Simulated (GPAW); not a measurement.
## K: plasmons and their dispersion

Wanted: the plasmon energy of K and how it moves with q. The cell comes from an older database entry, whose edges can differ from later determinations, mostly by under a per cent.

Calculated with GPAW 26.7.0; DFT, PBE, plane-wave PAW (GPAW data sets), scalar-relativistic, RPA, finite momentum transfer.

The database entry behind the starting cell lists a temperature near 5 K, so it need not match the best structure at ambient conditions.

## Step 1: Starting point

Symmetry: Im-3m, No. 229, cubic system. Conventional cell: a = 5.225 Å, b = 5.225 Å, c = 5.225 Å, α = 90.00°, β = 90.00°, γ = 90.00°. Nearest to K lie 8 K at 4.52 Å.

## Step 2: Ground state

First the ground state: is it a metal or has it a gap?

This step: DFT, PBE, plane-wave PAW (GPAW data sets), scalar-relativistic, ground state (GPAW 26.7.0).

gs.py reads:

```python
from ase import Atoms
from ase.dft.bandgap import bandgap
from gpaw import GPAW, PW, FermiDirac

atoms = Atoms(['K'],
              cell=[[-2.612500000000, 2.612500000000, 2.612500000000],
                    [2.612500000000, -2.612500000000, 2.612500000000],
                    [2.612500000000, 2.612500000000, -2.612500000000]],
              scaled_positions=[[0.000000000000, 0.000000000000, 0.000000000000]],
              pbc=[True, True, True])
atoms.calc = GPAW(mode=PW(500), xc='PBE', kpts={'size': (6, 6, 6), 'gamma': True},
                  occupations=FermiDirac(0.05), maxiter=150, txt='gs.txt')
print('energy (eV)', atoms.get_potential_energy())
print('Fermi level (eV)', atoms.calc.get_fermi_level())
print('valence electrons', atoms.calc.get_number_of_electrons())
print('gap (eV)', bandgap(atoms.calc, output=None)[0])
print('direct gap (eV)', bandgap(atoms.calc, direct=True, output=None)[0])
atoms.calc.write('gs.gpw')
```

On the command line:

```console
$ OMP_NUM_THREADS=1 python gs.py
```

Numbers of over 12 decimals in the logs are rounded to 6 here.

The log of the run:

```text
__  _  _
 | _ |_)|_||  |
 |__||  | ||/\| - 26.7.0

Versions:
  Python: 3.12.14
  ASE:    3.29.0
  Numpy:  2.5.5
  Scipy:  1.18.1
  Libxc:  7.0.0

Input parameters:
  mode=PW(ecut=500.0),
  kpts=MonkhorstPack(size=(6, 6, 6), gamma=True),
  maxiter=150,
  occupations=Occupations(name='fermi-dirac', width=0.05, fixmagmom=False),
  xc=XC(name='PBE')

Diagonalizing LCAO Hamiltonian
Converting LCAO to pw mode

       K

[...]
Fermi level: 1.133
Eigenvalues  # (at kpt = [0.000, 0.000, 0.000])
| band index |      eig [eV] | occ [0-2] |
|          0 |       -30.974 |     2.000 |
|          1 |       -14.455 |     2.000 |
|          2 |       -14.455 |     2.000 |
|          3 |       -14.455 |     2.000 |
|          4 |        -1.085 |     2.000 |

No gap
No difference between direct/indirect transitions

--- standard output ---
energy (eV) -1.197852
Fermi level (eV) 1.132720
valence electrons 9.0
gap (eV) 0.0
direct gap (eV) 0.0
[key lines of the parts left out:]
Converged in 8 steps
Free energy:      -1.205564
dipole moment: (-9.529204, -9.529204, -9.529204)  # |e|*Ang
```

The job ended after 4.6 s (1 thread of Arm Neoverse V1, shared host; peak memory 0.13 GiB).

Numbers from this step:

```
energy       : -1.198 eV
Fermi energy : 1.133 eV
electrons    : 9
```

There are states at the Fermi level within the smearing, so the occupations stay smeared.

## Step 3: Bands for the response

At the fixed density, many empty bands are solved on the mesh of the response, since the spectrum sums over them.

This step: DFT, PBE, plane-wave PAW (GPAW data sets), scalar-relativistic, bands at fixed density (GPAW 26.7.0).

nscf.py reads:

```python
from ase.dft.bandgap import bandgap
from gpaw import GPAW, FermiDirac

calc = GPAW('gs.gpw').fixed_density(kpts={'size': (16, 16, 16), 'gamma': True}, nbands=46, convergence={'bands': 40},
                                    occupations=FermiDirac(0.05), txt='nscf.txt')
print('gap (eV)', bandgap(calc, output=None)[0])
print('direct gap (eV)', bandgap(calc, direct=True, output=None)[0])
print('top band over the Fermi level (eV)', min(calc.get_eigenvalues(kpt=k)[39] for k in range(len(calc.get_ibz_k_points()))) - calc.get_fermi_level())
calc.write('full.gpw', mode='all')
```

On the command line:

```console
$ OMP_NUM_THREADS=1 python nscf.py
```

The log of the run:

```text
Diagonalizing LCAO Hamiltonian
Converting LCAO to pw mode
convergence criteria:
- Maximum integral of absolute [eigenst]ate change: 4e-08 eV^2 / valence electron
maximum number of iterations: 150

SCF iterations
|iter     |      energy | eigst |  dens |
|iter:   1||             | +4.06 |       |
|iter:   2||             | +2.74 |       |
|iter:   3||             | +1.61 |       |
[...]
|iter:  11||             | -6.44 |       |
|iter:  12||             | -7.07 |       |
|iter:  13||             | -7.58c|       |
SCF steps: 13
  __  _  _
 | _ |_)|_||  |
 |__||  | ||/\| - 26.7.0

Versions:
  Python: 3.12.14
  ASE:    3.29.0
  Numpy:  2.5.5
  Scipy:  1.18.1
  Libxc:  7.0.0

Input parameters:
  mode=PW(ecut=500.0),
  convergence={'bands': 40},
  gpts=array([24, 24, 24]),
  kpts=MonkhorstPack(size=(16, 16, 16), gamma=True),
  maxiter=150,
  nbands=46,
  occupations=Occupations(name='fermi-dirac', width=0.05, fixmagmom=False),
  parallel={},
  xc=XC(name='PBE')

--- standard output ---
gap (eV) 0.0
direct gap (eV) 0.0
top band over the Fermi level (eV) 27.795767
```

The job ended after 4.3 min (1 thread; peak memory 0.37 GiB).

## Step 4: Loss at finite momentum

The inverse dielectric function at finite momentum is what electrons and inelastic X-rays measure.

This step: DFT, PBE, plane-wave PAW (GPAW data sets), scalar-relativistic, RPA, finite momentum transfer (GPAW 26.7.0).

eels.py reads:

```python
import numpy as np
from gpaw.response.df import DielectricFunction

df = DielectricFunction('full.gpw', frequencies={'type': 'nonlinear', 'domega0': 0.03, 'omega2': 8},
                        ecut=30,
                        eta=0.2,
                        nbands=40,
                        txt='df.txt')
for i, q_c in enumerate([[0.0000000000, 0.1250000000, 0.0000000000], [0.0000000000, 0.2500000000, 0.0000000000], [0.0000000000, 0.5000000000, 0.0000000000]]):
    df.get_eels_spectrum(xc='RPA', q_c=np.array(q_c), filename=f'eels_{i}.csv')
```

On the command line:

```console
$ OMP_NUM_THREADS=1 python eels.py
```

The log of the run:

```text
Using integrator: PointIntegrator
NonLinearFrequencyDescriptor(from 0.000 to 64.253 eV, 496 points)
Nonperiodic BCs:  [False False False]
Using integrator: PointIntegrator
NonLinearFrequencyDescriptor(from 0.000 to 64.253 eV, 496 points)
Nonperiodic BCs:  [False False False]
Using integrator: PointIntegrator

Calculating chi0 body with:
    Ground state adapter containing:
    Number of spins: 1
    Number of kpoints: 4096
    Number of irreducible kpoints: 145
    Number of completely occupied states: 4
    Number of partially occupied states: 6

    Linear response parametrization:
    q_c: [0.0, 0.125, 0.0]
    Number of frequency points: 496
    Planewave cutoff: 30.0
    Number of bands: 40
    Number of planewaves: 23
    Broadening (eta): 0.2

Integrating chi0 body.

Symmetries of q_c:
    Direct symmetries (Uq -> q): 4
    Indirect symmetries (TUq -> q): 0
In total 4 allowed symmetries.

1160 groups of equivalent kpoints. 71.6796875% reduction.

Integral kind: spectral function
```

Elapsed: 3.4 min, on 1 thread; peak memory 0.2 GiB.

Numbers from this step:

* centre of weight of the strongest loss peak in the window: 3.817 eV

The loss function −Im 1/ε(q,E) has structure finer than the step of the table below, so its rows give means over 1 eV, whole bins alone (the curve runs from 0 to 27.6 eV). Peaks (eV: height): q = 0.21 Å⁻¹ 3.8: 4.16, 24.5: 0.595; q = 0.43 Å⁻¹ 3.9: 2.75, 24.5: 0.582; q = 0.85 Å⁻¹ 4.7: 1.02, 8.6: 0.484, 24.5: 0.504.

The momentum lies along (0.71, 0.00, 0.71); shown as far as the bands summed reach, 28 eV. The loss function −Im 1/ε(q,E) by energy loss; means over each step:

```csv
energy loss (eV),q = 0.21 Å⁻¹,q = 0.43 Å⁻¹,q = 0.85 Å⁻¹
1,0.0329,0.0621,0.0783
2,0.0938,0.119,0.190
3,0.670,0.449,0.300
4,2.67,2.09,0.562
5,0.686,0.862,0.886
6,0.380,0.466,0.451
7,0.329,0.376,0.327
8,0.253,0.340,0.430
9,0.126,0.134,0.455
10,0.0602,0.0617,0.186
11,0.0349,0.0369,0.0757
12,0.0252,0.0209,0.0391
13,0.0171,0.0173,0.0262
14,0.0167,0.0163,0.0247
15,0.0203,0.0203,0.0224
16,0.0641,0.0611,0.0524
17,0.0859,0.0822,0.0725
18,0.0984,0.0936,0.0771
19,0.121,0.116,0.0946
20,0.110,0.107,0.0892
21,0.126,0.119,0.0977
22,0.163,0.153,0.122
23,0.154,0.152,0.143
24,0.322,0.323,0.300
25,0.328,0.316,0.271
26,0.266,0.256,0.231
27,0.315,0.296,0.272
```

## Step 5: Loss with ALDA

ALDA on top of RPA lets exchange and correlation respond too.

This step: DFT, PBE, plane-wave PAW (GPAW data sets), scalar-relativistic, linear-response TDDFT with the ALDA kernel, finite momentum transfer (GPAW 26.7.0).

eels.py reads:

```python
import numpy as np
from gpaw.response.df import DielectricFunction

df = DielectricFunction('full.gpw', frequencies={'type': 'nonlinear', 'domega0': 0.03, 'omega2': 8},
                        ecut=30,
                        eta=0.2,
                        nbands=40,
                        txt='df.txt')
for i, q_c in enumerate([[0.0000000000, 0.2500000000, 0.0000000000], [0.0000000000, 0.5000000000, 0.0000000000]]):
    df.get_eels_spectrum(xc='ALDA', q_c=np.array(q_c), filename=f'eels_{i}.csv')
```

On the command line:

```console
$ OMP_NUM_THREADS=1 python eels.py
```

The log of the run:

```text
Using integrator: PointIntegrator
NonLinearFrequencyDescriptor(from 0.000 to 64.253 eV, 496 points)
Nonperiodic BCs:  [False False False]
Using integrator: PointIntegrator
NonLinearFrequencyDescriptor(from 0.000 to 64.253 eV, 496 points)
Nonperiodic BCs:  [False False False]
Using integrator: PointIntegrator

Calculating chi0 body with:
    Ground state adapter containing:
    Number of spins: 1
    Number of kpoints: 4096
    Number of irreducible kpoints: 145
    Number of completely occupied states: 4
    Number of partially occupied states: 6

    Linear response parametrization:
    q_c: [0.0, 0.25, 0.0]
    Number of frequency points: 496
    Planewave cutoff: 30.0
    Number of bands: 40
    Number of planewaves: 25
    Broadening (eta): 0.2

Integrating chi0 body.

Symmetries of q_c:
    Direct symmetries (Uq -> q): 4
    Indirect symmetries (TUq -> q): 0
In total 4 allowed symmetries.

1160 groups of equivalent kpoints. 71.6796875% reduction.

Integral kind: spectral function
```

Elapsed: 2.1 min, on 1 thread; peak memory 0.35 GiB.

Read-outs, printed or worked out from the files:

| Item | Value |
| --- | --- |
| centre of weight of the strongest loss peak in the window | 3.736 eV |

The loss function −Im 1/ε(q,E) has structure finer than the step of the table below, so its rows give means over 1 eV, whole bins alone (the curve runs from 0 to 27.6 eV). Peaks (eV: height): q = 0.43 Å⁻¹ 3.7: 2.78, 24.2: 1.50, 26.9: 0.911; q = 0.85 Å⁻¹ 4.5: 1.07, 24.0: 1.28, 26.9: 0.825.

The momentum lies along (0.71, 0.00, 0.71); shown as far as the bands summed reach, 28 eV. The loss function −Im 1/ε(q,E) by energy loss; means over each step:

```csv
energy loss (eV),q = 0.43 Å⁻¹,q = 0.85 Å⁻¹
1,0.0746,0.136
2,0.152,0.328
3,0.769,0.489
4,1.92,0.839
5,0.711,0.770
6,0.420,0.385
7,0.357,0.314
8,0.293,0.404
9,0.0956,0.326
10,0.0443,0.118
11,0.0271,0.0539
12,0.0162,0.0285
13,0.0136,0.0195
14,0.0133,0.0177
15,0.0183,0.0185
16,0.0607,0.0547
17,0.0949,0.0878
18,0.118,0.0972
19,0.157,0.124
20,0.145,0.122
21,0.217,0.193
22,0.281,0.253
23,0.462,0.421
24,1.15,1.01
25,0.593,0.528
26,0.734,0.667
27,0.812,0.734
```

## Step 6: Outcome

| Item | Value |
| --- | --- |
| centre of weight of the strongest loss peak in the window (loss at finite momentum, q = 0.21 per Å) | 3.82 eV |
| centre of weight of the strongest loss peak in the window (loss with ALDA, q = 0.42 per Å) | 3.74 eV |

In words: At q = 0.21 Å⁻¹ the loss function has distinct maxima near 3.8 eV and 24.5 eV. Loss at finite momentum: the centre of weight of the main loss peak, taken over the points above half height, moves from 3.8 eV at q = 0.21 Å⁻¹ to 4.8 eV at 0.85 Å⁻¹. Heights and fine structure depend on the k-mesh and the broadening typed. The window ends at 28 eV, and stronger loss can lie above it. 

[Machine, clock and banner lines and Python warnings are left out of the logs.]

[Logs are printed without paths, hosts, clocks, repeated set-up lines and the standing remarks that a program may print on its own settings, such as how far it seeks lower states.]

[Hosts, paths, dates, database ids (printed as entryN), source tags and the programs' standing remarks are cut or masked in the printed files.]
